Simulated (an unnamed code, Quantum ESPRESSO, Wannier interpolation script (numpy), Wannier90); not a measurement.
# MnPd: intrinsic Hall effects, part 3 of 3

Wanted: a Wannier model of MnPd with spin–orbit coupling, checked against the run, and its Hall response.

Quantum ESPRESSO and Wannier90; PBE, plane waves, spinors with spin–orbit coupling; Wannier interpolation.

So far. Step 2 (SCF on spinors): The run ends ferromagnetic, in the typed pattern.

In doubt: a PseudoDojo file used here is known to give poor structures and forces, which bears on pressures, cells, forces and phonons.

**9. Interpolation on dense meshes**

Level of this step: Wannier interpolation of PBE plane-wave DFT on spinors with spin-orbit coupling, PseudoDojo norm-conserving fully relativistic potentials; rigid bands, intrinsic parts; majority spin along the axis (Wannier interpolation script (numpy)).

The Berry curvature peaks sharply where spin–orbit coupling splits states near the Fermi energy, so the sum is repeated on finer meshes, and a temperature smooths the occupation step.

A script takes Wannier90's subspace and gauge as they are, with no iterations of its own, and reads the exact spin matrices. Pairs of states closer than 0.02 eV are damped in the spin and orbital sums (the key broadening serves the optics alone). Meshes are rounded to multiples of the Wannier mesh, and the results are averaged over the point group, which imposes its zeros and equalities. The key l_leaves_out drops the listed p shells from the orbital operator. Vectors are given as (σ_yz, σ_zx, σ_xy). The axis is that of the majority spin, which the programs print as a positive magnetization (up less down electrons); the magnetic moment of electrons points against their spin, so papers that count along it give the other sign.

berry.in reads:

```
seed = w
model = wannier90
reduce_mesh = true
fermi_energy = 17.50577
temperature = 100
threads = 2
electrons = 17
moments = 0.000 0.000 3.942  -0.000 0.000 0.348
meshes = 20 20 16  40 40 32  60 60 48
outer_window = 9.31 61.93
frozen_window = 9.31 20.51
l_leaves_out = 2 5  # p shells of the metals
broadening = 0.2
plane = -0.5 -0.5 -0.0  1 0 0  0 1 0
plane_points = 61
node_window = 0.2
node_mesh = 14
```

On the command line:

```bash
$ python berry.py berry.in
```

Log:

```text
Wannier interpolation of Berry-phase quantities

 bands 74, functions 36, k-points 100 (5 5 4), neighbours 6
 states in the outer window: 69 to 73; frozen: 20 to 24
 subspace: Omega_I = 23.8729 A^2 [...]; least singular value of the projections 2.01e-01; [...]; share on the trial orbitals 0.9923
 total spread 42.0313 A^2
   n      centre (A)                     spread (A^2)
   1    0.0000    0.0000    0.0000     1.6664
   2    0.0000    0.0000    0.0000     1.7305
   3    0.0000    0.0000    0.0000     1.7149
   4    0.0000    0.0000    0.0000     1.7985
   5    0.0000    0.0000    0.0000     1.6321
   6    0.0000    0.0000    0.0000     1.7189
[...]
sums are averaged over 16 operations of the point group (8 with time reversal)
 Fermi level of the model for 17 electrons at 100 K: 17.5076 eV (+2 meV from the typed one)
 model ready after 7 s

 anomalous Hall conductivity at the Fermi level (S/cm)
   mesh            T = 0: yz          zx          xy    |  T: yz          zx          xy       seconds   points summed
   20   20   16          0.0         0.0      -254.1  |         0.0         0.0      -304.0       7.8      6400
   40   40   32          0.0         0.0      -283.8  |         0.0         0.0      -246.8       9.3      7500
   60   60   48          0.0         0.0      -201.5  |         0.0         0.0      -261.3      32.0     19600
 mesh 20 20 16: spin Hall z:xy x:yz y:zx      26.4     -11.5     -39.7; orbital     720.0     728.7    1150.3; Nernst   0.000   0.000  -0.732
 mesh 40 40 32: spin Hall z:xy x:yz y:zx     -11.0      98.0      40.5; orbital     717.8     806.8    1247.8; Nernst   0.000   0.000  -0.402
 mesh 60 60 48: spin Hall z:xy x:yz y:zx       4.4     195.7      12.1; orbital     714.9     700.1    1129.1; Nernst   0.000   0.000  -1.308
 largest part removed by the averaging on the shifted mesh 20 20 16 (noise of model and mesh): ahc 6, shc 52, ohc 42

 at the Fermi level, T = 100 K: states below 17.004, density of states 0.844 /eV a cell
 anomalous Nernst conductivity yz zx xy (A/(m K)):     0.000     0.000    -1.308
 plasma energies xx yy zz (eV):    5.499    5.499    7.367
 spin moment of the model (muB):    0.000    0.000    4.382
 orbital moment about the atoms (muB):   0.0000   0.0000   0.0518
 spin Hall conductivity ((hbar/e) S/cm); rows current, columns field
   x         0.0        0.0        0.0
             0.0        0.0      195.7
             0.0      -12.1        0.0
   y         0.0        0.0     -195.7
             0.0        0.0        0.0
            12.1        0.0        0.0
   z         0.0        4.4        0.0
            -4.4        0.0        0.0
             0.0        0.0        0.0
 orbital (atom-centred) Hall conductivity ((hbar/e) S/cm); rows current, columns field
   x         0.0        0.0        0.0
             0.0        0.0      700.1
             0.0    -1129.1        0.0
   y         0.0        0.0     -700.1
             0.0        0.0        0.0
          1129.1        0.0        0.0
   z         0.0      714.9        0.0
          -714.9        0.0        0.0
             0.0        0.0        0.0
[...]
curvature map on 61 x 61 points: largest |Omega| x y z (A^2)        0.0        0.0        1.8

 touching points of neighbouring bands within 0.2 eV: 8 found (5 s; the search isn't exhaustive)
    k (fractional)              lower band  E-EF (eV)  Chern number
   0.4495  -0.3619   0.0000       16       0.115 line or unresolved
  -0.3619   0.4495   0.0000       16       0.115 line or unresolved
   0.5000   0.0000  -0.4183       17       0.002       -1
   0.0000   0.5000  -0.4183       17       0.002       -1
   0.0000  -0.5000   0.4183       17       0.002       +1
  -0.5000   0.0000   0.4183       17       0.002       +1
  -0.0312  -0.4517   0.5000       17      -0.177 line or unresolved
  -0.4517  -0.0312   0.5000       17      -0.177 line or unresolved

 done after 67 s
```

Run time: 68 s. Hardware: 2 threads of Arm Neoverse V2, shared host; peak memory 0.45 GiB; 2 min of CPU time.

The model follows the run's bands within 1.5 eV of the Fermi energy to 18 meV r.m.s. and 78 meV at worst, inside the 50 and 400 meV that were set as limits.

On the meshes from coarse to fine the Hall conductivity along the spin axis at 100 K reads -304, -247 and -261 S/cm. The last step changes it by about 6 %.

On the meshes from coarse to fine the spin Hall component z:xy at 100 K reads 26, -11 and 4 (hbar/e) S/cm. The value is small, and the last step changes it by about 15.

T = 100 K, mesh [60, 60, 48]. Table of anomalous Hall conductivity, xy by shift of the Fermi energy, zero at the neutral filling:

shift of the Fermi energy (eV), anomalous Hall conductivity, xy (S/cm) and a bar from the least value:
```
    -1.50      -1098 #################
    -1.40      -2528 #####
    -1.35      -3090 
    -1.25      -2986 #
    -1.20      -2458 #####
    -1.10      -1559 #############
    -1.00      -1507 #############
    -0.95      -1225 ################
    -0.85        -15 ##########################
    -0.75       -330 #######################
    -0.70       -287 ########################
    -0.60       -225 ########################
    -0.55       -308 ########################
    -0.45       -142 #########################
    -0.35       -315 #######################
    -0.30       -314 #######################
    -0.20       -259 ########################
    -0.10       -359 #######################
    -0.05       -468 ######################
     0.00       -261 ########################
     0.05       -102 #########################
     0.10       -236 ########################
     0.20       -273 ########################
     0.30       -354 #######################
     0.35       -422 #######################
     0.45       -399 #######################
     0.55       -462 ######################
     0.60       -629 #####################
     0.70       -544 ######################
     0.75       -537 ######################
     0.85        454 ##############################
     0.95       -212 ########################
     1.00       -251 ########################
     1.10       -403 #######################
     1.20        -91 #########################
     1.25       -197 ########################
     1.35       -156 #########################
     1.40       -135 #########################
     1.50       -240 ########################
```

T = 100 K, mesh [60, 60, 48]. Spin Hall conductivity, z:xy against shift of the Fermi energy, zero at the neutral filling:

```tsv
shift of the Fermi energy (eV)	spin Hall conductivity, z:xy ((hbar/e) S/cm)
-1.50	565
-1.35	1019
-1.20	850
-1.05	798
-0.95	916
-0.80	562
-0.65	271
-0.50	110
-0.35	93.2
-0.20	50.7
-0.05	23.5
0.00	4.4
0.05	-23.4
0.20	-20.1
0.35	32
0.50	28.2
0.65	-3.1
0.80	283
0.95	272
1.05	144
1.20	-9.1
1.35	38.3
1.50	-11.7
```

Sign(Ω) log10(1 + |Ω|/Å²), Ω along z of the filled states over k along [1.0, 0.0, 0.0] and k along [0.0, 1.0, 0.0].

Ten even steps from '0' (-0.091) to '9' (0.312), each cell a mean:
```
211235976654330033456679532112
035366433322210012223334663530
251333222222211112222222333152
375322222222222222222222223573
873222222222222222222222222378
753222222222222222222222222357
653222222222222222222222222356
532222222222222222222222222235
432222222222222222222222222234
421122222222111111222222221124
101122222222111111222222221101
101122222222111111222222221101
421122222222111111222222221124
432222222222222222222222222234
532222222222222222222222222235
653222222222222222222222222356
753222222222222222222222222357
873222222222222222222222222378
375322222222222222222222223573
251333222222211112222222333152
035366433322210012223334663530
211235976654330033456679532112
```
Columns: k along [1.0, 0.0, 0.0] from -0.5 to 0.5; rows upwards: k along [0.0, 1.0, 0.0] from -0.5 to 0.5.

Touching points found near the Fermi energy:

```tsv
k1	k2	k3	lower band of the model	E - EF (eV)	Chern number (0: line or unresolved)
0.4495	-0.3619	0	16	0.115	0
-0.3619	0.4495	0	16	0.115	0
0.5	0	-0.4183	17	0.002	-1
0	0.5	-0.4183	17	0.002	-1
0	-0.5	0.4183	17	0.002	1
-0.5	0	0.4183	17	0.002	1
-0.0312	-0.4517	0.5	17	-0.177	0
-0.4517	-0.0312	0.5	17	-0.177	0
```

**10. Spin Hall conductivity by postw90**

postw90 gives one component by its own formula, as a check of size and sign.

w.win reads:

```
(the same file with)
berry = true
berry_task = shc
shc_method = qiao
berry_kmesh = 15 15 12
shc_alpha = 3
shc_beta = 1
shc_gamma = 2
kubo_adpt_smr = false
kubo_smr_fixed_en_width = 0.1
fermi_energy_min = 16.5058
fermi_energy_max = 18.5058
fermi_energy_step = 0.1
```

On the command line:

```bash
$ OMP_NUM_THREADS=1 mpirun -n 2 postw90.x w > shc.out
```

Log:

```text
[excerpt: banners, tables of k-points and intermediate centres left out]
                                    SYSTEM
                                    ------
                              Lattice Vectors (Ang)
                    a_1     2.877000   0.000000   0.000000
                    a_2     0.000000   2.877000   0.000000
                    a_3     0.000000   0.000000   3.585000
                   Unit Cell Volume:      29.67351  (Ang^3)
                        Reciprocal-Space Vectors (Ang^-1)
                    b_1     2.183936   0.000000   0.000000
                    b_2     0.000000   2.183936   0.000000
                    b_3     0.000000   0.000000   1.752632
 *----------------------------------------------------------------------------*
 |   Site       Fractional Coordinate          Cartesian Coordinate (Ang)     |
 +----------------------------------------------------------------------------+
 | mn   1   0.00000   0.00000   0.00000   |    0.00000   0.00000   0.00000    |
 | pd   1   0.50000   0.50000   0.50000   |    1.43850   1.43850   1.79250    |
 *----------------------------------------------------------------------------*
 *-------------------------------- POSTW90 -----------------------------------*
 |  Number of Wannier Functions               :                36             |
 |  Number of electrons per state             :                 1             |
 |  Scissor shift applied to conduction bands :             0.000             |
 |  Number of valence bands                   :       not defined             |
 |  Fermi energy     :      21 steps from   16.506 to   18.506 eV             |
 |  Output verbosity (1=low, 5=high)          :                 1             |
 |  Timing Level (1=low, 5=high)              :                 1             |
[... cut ...]
 +----------------------------------------------------------------------------+
 | Completeness relation is fully satisfied [Eq. (B1), PRB 56, 12847 (1997)]  |
 +----------------------------------------------------------------------------+
 |                  b_k Vectors (Ang^-1) and Weights (Ang^2)                  |
 |                  ----------------------------------------                  |
 |            No.         b_k(x)      b_k(y)      b_k(z)        w_b           |
 |            ---        --------------------------------     --------        |
 +----------------------------------------------------------------------------+
 |                           b_k Directions (Ang^-1)                          |
 |                           -----------------------                          |
 |            No.           x           y           z                         |
 |            ---        --------------------------------                     |
 +----------------------------------------------------------------------------+
 Reading restart information from file w.chk :
 written on   at 19:51:29 ... done
 Reading overlaps from w.mmn in get_AA_R
 Reading spin matrices from w.spn in get_SS_R : Created
 Reading spin matrices from w.spn in get_SHC_R : Created
 Reading overlaps from w.mmn in get_SHC_R
 Properties calculated in module  b e r r y
   * Spin Hall Conductivity
     Qiao's SHC (Phys.Rev.B 98.214402)
     Fermi energy scan
 Calculation started
 Interpolation grid: 15 15 12
 Using fixed smearing
       fixed smearing width    0.100 eV
 Output data files related to Spin Hall conductivity:
   * w-shc-fermiscan.dat
 All done: postw90 exiting
```

The component asked for, y:zx, has its spin off the axis of the moments.

T = 0 K, mesh [15, 15, 12]. The spin Hall conductivity, y:zx by shift of the Fermi energy, zero at the Fermi energy typed for the model:

```tsv
shift of the Fermi energy (eV)	spin Hall conductivity, y:zx ((hbar/e) S/cm)
-1.000	395
-0.900	470
-0.800	315
-0.700	291
-0.600	201
-0.500	73.4
-0.400	56.1
-0.300	22.5
-0.200	52.8
-0.100	29.7
0.000	-41.2
0.100	-44.8
0.200	-5.6
0.300	-7.7
0.400	-28
0.500	34
0.600	25.8
0.700	229
0.800	236
0.900	321
1.000	145
```

The scan is centred on the Fermi energy typed for the model. At zero temperature and on this coarse mesh it is a rough check: at zero shift it gives -41.2, and the dense sum at 100 K gave 12.1 for this component. The two also damp close pairs of states differently (0.1 and 0.02 eV), which matters where spin–orbit splittings are that small.

**11. A check by hand**

The volume an atom is 14.84 Å³, and its cube root, d = 2.46 Å, serves as a length scale. One conductance quantum over that length gives (e²/h)/d = 3.874×10⁻⁵ S / 2.46×10⁻⁸ cm = 1575 S/cm. The computed -261 S/cm is -0.17 of that. For a sample with a resistivity of 50 μΩ cm (σ = 2×10⁴ S/cm, a value assumed for the example) the Hall angle would be -261/20000 = -1.3 %.

**12. What came out**

- state: ferromagnetic
- anomalous Hall conductivity at 100 K (yz, zx, xy): 0, 0, -261 S/cm
- anomalous Nernst conductivity at 100 K: 0, 0, -1.3 A/(m K), in doubt
- spin Hall conductivity z:xy (spin:current,field) at 100 K: 4 (hbar/e) S/cm
- Wannier functions: 36, miss along the path 18 meV r.m.s. near the Fermi energy

At 100 K the intrinsic Hall conductivity along the spin axis is -261 S/cm. The spin Hall conductivity z:xy is 4 (hbar/e) S/cm (in doubt, see below). In doubt: the Nernst value (not converged in the mesh) and the spin Hall value (its sign changes between the meshes; on the coarsest mesh the averaging over the point group removed a part that isn't small against it). A shift of the Fermi energy by ±0.1 eV moves the largest component between -468 and -102 S/cm, so doping, disorder or another functional can change it much. The curvature on the map reaches about 1.8 Å². The search found 4 touching points with a Chern number within 0.2 eV of the Fermi energy; their charges sum to +0. In the results only the spin Hall component with the spin along the moments is given; where spin–orbit splittings are small, it also hangs on the damping of close pairs (0.02 eV here). Only the intrinsic part is computed; wherever there are carriers, scattering adds side-jump and skew parts of either sign. The typed magnetic state was kept; it was not shown to be the lowest, and a real sample may order otherwise.

[Logs and program files are shortened in this print: banners, set-up blocks, solver, clock and traceback lines can be left out without a mark of their own.]

[Logs are printed without paths, hosts, clocks, repeated set-up lines and the standing remarks that a program may print on its own settings, such as how far it seeks lower states.]

[Hosts, paths, dates, database ids (printed as entryN), source tags and the programs' standing remarks are cut or masked in the printed files.]

[Where a cell is said to come from a database of computed structures, the database is the Materials Project.]

[Lattice constants of own cells that a recipe calls measured were typed without a cited source.]

[This study's Quantum ESPRESSO runs used version 7.5.]
